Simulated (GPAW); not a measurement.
# Local fields in the dielectric function of SiC (F-43m)

What do local fields and a kernel do to the response of SiC (F-43m)?

Program: GPAW 26.7.0. Level of theory: PBE and many-body steps on it, plane waves. Results are calculated unless marked as measured.

**Experimental background.**

- ε∞ 6.49: high-frequency dielectric constant; visible/NIR optical measurements, literature average; bulk crystal (literature average; scatter up to 0.2) (quoted in “Infrared properties of SiC particles”, 1999, arxiv:astro-ph/9903031).

Most raw output is cut from this account.

### Step 1. Starting point

The structure is cubic, space group F-43m (No. 216). The conventional cell has a = 4.358 Å, b = 4.358 Å, c = 4.358 Å, α = 90.00°, β = 90.00°, γ = 90.00°. Nearest to Si lie 4 C at 1.89 Å. Nearest to C lie 4 Si at 1.89 Å. Farther neighbours are not listed.

Structure file:

```
Si C
1.0
     0.00000    2.17900    2.17900
     2.17900    0.00000    2.17900
     2.17900    2.17900    0.00000
Si C
1 1
Direct
  0.00000 0.00000 0.00000
  0.25000 0.25000 0.25000
```

The cell and positions come from the Crystallography Open Database and are kept as given unless a step says otherwise.

### Step 2. Empty states on the mesh, 12×12×12 mesh, 27 bands

This step: GPAW 26.7.0; DFT, PBE, plane waves, PAW.

The sums over transitions need many empty states on a uniform mesh; this step solves for them.

Contents of run.py:

```python
import json
import numpy as np
from gpaw.mpi import world
from gpaw import GPAW

calc = GPAW('gs.gpw').fixed_density(kpts={'size': (12, 12, 12), 'gamma': True},
    nbands=33,
    convergence={'bands': 27},
    txt='nscf.txt')
calc.write('full.gpw', mode='all')
res = {}
kpts = calc.get_ibz_k_points()
res['kpts'] = kpts
res['eigenvalues'] = [calc.get_eigenvalues(kpt=k) for k in range(len(kpts))]
res['n_electrons'] = calc.get_number_of_electrons()

if world.rank == 0:
    with open('result.json', 'w') as f:
        json.dump(res, f, default=lambda x: x.tolist())
```

Run with:

```
$ mpirun -n 4 gpaw python run.py
```

Wall time 14 s (4 MPI ranks of Arm Neoverse V1, shared host); peak memory 0.63 GiB.

This step gave:

| Property | Result |
| --- | --- |
| gap | 1.350 eV |
| k of the valence top | 0, 0, 0 |
| k of the conduction bottom | 0.5, 0.5, 0 |
| least direct gap | 4.543 eV |
| k points computed | 72 |
| lowest point of the top converged band, above the valence top | 45.75 eV |

On this mesh the gap is 1.350 eV.

### Step 3. RPA response

The response function is computed on a frequency grid, with local fields up to the given cutoff.

This step: linear response, RPA, on PBE, plane waves, PAW.

Contents of run.py:

```python
import json
import numpy as np
from gpaw.mpi import world
from gpaw.response.df import DielectricFunction

df = DielectricFunction('full.gpw',
    ecut=50,
    nbands=27,
    eta=0.2,
    frequencies={'type': 'nonlinear', 'domega0': 0.05, 'omega2': 10.0},
    intraband=False,
    txt='df.txt')
res = {'optical': {}, 'eels': []}
for d in 'x':
    y0, y = df.get_dielectric_function(direction=d, xc='RPA', filename=None)
    res['optical'][d] = [y0.real, y0.imag, y.real, y.imag]
res['w'] = df.get_frequencies()
for q_c in [[0.0833333333, 0, 0], [0.25, 0, 0], [0.5, 0, 0], [0.75, 0, 0], [1.25, 0, 0]]:
    res['eels'].append(df.get_eels_spectrum(q_c=q_c, xc='RPA', filename=None))

if world.rank == 0:
    with open('result.json', 'w') as f:
        json.dump(res, f, default=lambda x: x.tolist())
```

Run with:

```
$ mpirun -n 4 gpaw python run.py
```

It took 13 s on 4 MPI ranks; peak memory 0.86 GiB; 50 s of CPU time.

Numbers from this step:

| Quantity | Value |
| --- | --- |
| ε at zero frequency | 6.731 |
| the same without local fields | 7.124 |

The static value is 6.73.

The ε₂ has structure finer than the step of the table below, so its rows give means over 2 eV, whole bins alone (the curve runs from 0 to 39.8 eV). Peaks (eV: height): xx, no local fields 6.8: 20.5, 8.4: 15.3; xx, local fields 6.8: 19.2, 8.4: 13.3.

RPA, broadening 0.2 eV. The ε₂ by photon energy; means over each step:

```csv
photon energy (eV),"xx, no local fields","xx, local fields"
2,0.122,0.112
4,1.08,0.981
6,11.2,10.3
8,12.5,11.3
10,5.94,5.80
12,2.78,2.91
14,1.57,1.68
16,0.858,1.01
18,0.487,0.565
20,0.283,0.323
22,0.225,0.251
24,0.209,0.239
26,0.150,0.140
28,0.145,0.111
30,0.144,0.116
32,0.130,0.118
34,0.110,0.117
36,0.0873,0.105
38,0.0878,0.103
```

Optical limit, local fields. The loss function, xx by energy loss; read off at these points:

```csv
energy loss (eV),"loss function, xx"
0.0,0
2.0,0.00201
4.0,0.00580
6.0,0.0375
8.0,0.0947
10.0,0.135
12.0,0.181
14.0,0.298
16.0,0.391
18.0,0.762
20.0,1.68
22.0,4.09
24.0,2.77
24.4,3.01
26.0,1.56
28.0,0.539
30.0,0.467
32.0,0.346
34.0,0.287
36.0,0.222
38.0,0.209
```

The -Im 1/eps(q) has structure finer than the step of the table below, so its rows give means over 2 eV, whole bins alone (the curve runs from 0 to 39.8 eV). Peaks (eV: height): q = 0.208 1/A 21.6: 3.75; q = 0.624 1/A 25.0: 3.29; q = 1.249 1/A 26.8: 1.44; q = 1.873 1/A 24.6: 0.667, 35.0: 0.883; q = 3.121 1/A 25.0: 0.235, 35.6: 0.296.

RPA, local fields; q along the first reciprocal vector. The -Im 1/eps(q) by energy loss; means over each step:

```csv
energy loss (eV),q = 0.208 1/A,q = 0.624 1/A,q = 1.249 1/A,q = 1.873 1/A,q = 3.121 1/A
2,0.00195,0.00167,0.00130,8.4e-4,8.4e-4
4,0.00633,0.00664,0.00488,0.00270,0.00800
6,0.0350,0.0230,0.0117,0.0100,0.0268
8,0.0846,0.0614,0.0327,0.0403,0.0513
10,0.114,0.0956,0.0759,0.0969,0.0807
12,0.207,0.155,0.150,0.143,0.0977
14,0.285,0.249,0.166,0.163,0.105
16,0.415,0.364,0.259,0.208,0.110
18,0.731,0.696,0.499,0.280,0.110
20,1.71,1.38,0.793,0.375,0.122
22,3.45,2.12,0.983,0.516,0.167
24,2.95,2.76,1.18,0.619,0.206
26,1.68,2.14,1.35,0.482,0.201
28,0.635,0.929,1.27,0.514,0.192
30,0.462,0.635,1.16,0.688,0.190
32,0.365,0.506,1.08,0.744,0.201
34,0.321,0.423,0.926,0.851,0.252
36,0.264,0.368,0.689,0.840,0.280
38,0.232,0.301,0.482,0.810,0.275
```

### Step 4. ALDA response

This step: linear response, ALDA, on PBE, plane waves, PAW.

Edit run.py of step 3 so:

```diff
@@ -14,7 +14,7 @@
 for d in 'x':
-    y0, y = df.get_dielectric_function(direction=d, xc='RPA', filename=None)
+    y0, y = df.get_dielectric_function(direction=d, xc='ALDA', filename=None)
     res['optical'][d] = [y0.real, y0.imag, y.real, y.imag]
 res['w'] = df.get_frequencies()
-for q_c in [[0.0833333333, 0, 0], [0.25, 0, 0], [0.5, 0, 0], [0.75, 0, 0], [1.25, 0, 0]]:
-    res['eels'].append(df.get_eels_spectrum(q_c=q_c, xc='RPA', filename=None))
+for q_c in [[0.5, 0, 0]]:
+    res['eels'].append(df.get_eels_spectrum(q_c=q_c, xc='ALDA', filename=None))
```

Run with:

```
$ mpirun -n 4 gpaw python run.py
```

Elapsed: 5.3 s, on 4 MPI ranks; peak memory 0.93 GiB.

This step gave:

| Property | Result |
| --- | --- |
| ε at zero frequency | 6.837 |
| the same without local fields | 7.124 |

The static value is 6.84.

### Step 5. RPA response, local-field cutoff (12×12×12 mesh, 27 bands, screening to 100 eV, broadening 0.2 eV)

This step: linear response, RPA, on PBE, plane waves, PAW.

Edit run.py of step 4 so:

```diff
@@ -6,3 +6,3 @@
 df = DielectricFunction('full.gpw',
-    ecut=50,
+    ecut=100,
     nbands=27,
@@ -14,3 +14,3 @@
 for d in 'x':
-    y0, y = df.get_dielectric_function(direction=d, xc='ALDA', filename=None)
+    y0, y = df.get_dielectric_function(direction=d, xc='RPA', filename=None)
     res['optical'][d] = [y0.real, y0.imag, y.real, y.imag]
@@ -18,3 +18,3 @@
 for q_c in [[0.5, 0, 0]]:
-    res['eels'].append(df.get_eels_spectrum(q_c=q_c, xc='ALDA', filename=None))
+    res['eels'].append(df.get_eels_spectrum(q_c=q_c, xc='RPA', filename=None))
```

Run with:

```
$ mpirun -n 4 gpaw python run.py
```

The job ended after 5.7 s (4 MPI ranks; peak memory 0.99 GiB).

This step gave:

| Quantity | Value |
| --- | --- |
| ε at zero frequency | 6.520 |
| the same without local fields | 7.124 |

The static value is 6.52.

### Step 6. RPA response, fewer bands (12×12×12 mesh, 9 bands, screening to 50 eV, broadening 0.2 eV)

Edit run.py of step 5 so:

```diff
@@ -6,4 +6,4 @@
 df = DielectricFunction('full.gpw',
-    ecut=100,
-    nbands=27,
+    ecut=50,
+    nbands=9,
     eta=0.2,
@@ -17,3 +17,3 @@
 res['w'] = df.get_frequencies()
-for q_c in [[0.5, 0, 0]]:
+for q_c in []:
     res['eels'].append(df.get_eels_spectrum(q_c=q_c, xc='RPA', filename=None))
```

Run with:

```
$ mpirun -n 4 gpaw python run.py
```

Elapsed: 3.5 s, on 4 MPI ranks; peak memory 0.46 GiB.

Numbers from this step:

```
ε at zero frequency           : 6.671
the same without local fields : 7.021
```

### Step 7. RPA response, scissors (12×12×12 mesh, 27 bands, screening to 50 eV, broadening 0.2 eV)

Edit run.py of step 6 so:

```diff
@@ -7,3 +7,3 @@
     ecut=50,
-    nbands=9,
+    nbands=27,
     eta=0.2,
@@ -11,2 +11,3 @@
     intraband=False,
+    eshift=1.5,
     txt='df.txt')
```

Run with:

```
$ mpirun -n 4 gpaw python run.py
```

The job ended after 4.6 s (4 MPI ranks; peak memory 0.85 GiB; 18 s of CPU time).

This step gave:

```yaml
eps_at_zero_frequency: 5.805
the_same_without_local_fields: 6.109
```

The static value is 5.81.

### Step 8. RPA response, unknown integration mode (12×12×12 mesh, 27 bands, screening to 30 eV, broadening 0.2 eV)

Edit run.py of step 7 so:

```diff
@@ -6,3 +6,3 @@
 df = DielectricFunction('full.gpw',
-    ecut=50,
+    ecut=30,
     nbands=27,
@@ -11,3 +11,3 @@
     intraband=False,
-    eshift=1.5,
+    integrationmode='gaussian',
     txt='df.txt')
```

Run with:

```
$ mpirun -n 4 gpaw python run.py
```

It took 13 s on 4 MPI ranks; peak memory 0.54 GiB.

The run stopped with an error after 13 s.

The program's words: ValueError: Integration mode "gaussian" not implemented.

The fault put into this input: unknown integration mode.

### Step 9. The runs together

Times are wall times on 4 MPI ranks of Arm Neoverse V1, shared host, good to a factor of about two.

```
                                                                                               run  ε(0)  without local fields   time
                                                                                      RPA response  6.73                  7.12   13 s
                                                                                     ALDA response  6.84                  7.12  5.3 s
RPA response, local-field cutoff (12×12×12 mesh, 27 bands, screening to 100 eV, broadening 0.2 eV)  6.52                  7.12  5.7 s
         RPA response, fewer bands (12×12×12 mesh, 9 bands, screening to 50 eV, broadening 0.2 eV)  6.67                  7.02  3.5 s
           RPA response, scissors (12×12×12 mesh, 27 bands, screening to 50 eV, broadening 0.2 eV)  5.81                  6.11  4.6 s
```

### Step 10. Results

```yaml
rpa_response: ε(0) 6.73
alda_response: ε(0) 6.84
rpa_response_local_field_cutoff_12x12x12_mesh_27_bands_screening_to_100_ev_broadening_0p2_ev: ε(0) 6.52
rpa_response_fewer_bands_12x12x12_mesh_9_bands_screening_to_50_ev_broadening_0p2_ev: ε(0) 6.67
rpa_response_scissors_12x12x12_mesh_27_bands_screening_to_50_ev_broadening_0p2_ev: ε(0) 5.81
```

What this shows: In the optical limit the electronic ε(0) is 6.73, against 7.12 without local fields. ALDA response: ε(0) = 6.84. RPA response, local-field cutoff (12×12×12 mesh, 27 bands, screening to 100 eV, broadening 0.2 eV): ε(0) = 6.52. RPA response, fewer bands (12×12×12 mesh, 9 bands, screening to 50 eV, broadening 0.2 eV): ε(0) = 6.67. RPA response, scissors (12×12×12 mesh, 27 bands, screening to 50 eV, broadening 0.2 eV): ε(0) = 5.81. Measured: 6.49 (high-frequency dielectric constant, quoted 1999). ε(0) converges slowly with a Γ-centred mesh, and this one is not shown settled. Unless a shift is named, the levels are those of the density functional, and only a kernel with a long-range part can bind an exciton.

[Paths, hosts, dates, memory and timing lines, banners, echoed tables and standing remarks are left out of the program output.]

[Logs are printed without paths, hosts, clocks, repeated set-up lines and the standing remarks that a program may print on its own settings, such as how far it seeks lower states.]

[Runs of the session that timed out or met a known fault of the program may be left out.]

[Hosts, paths, dates, database ids (printed as entryN), source tags and the programs' standing remarks are cut or masked in the printed files.]
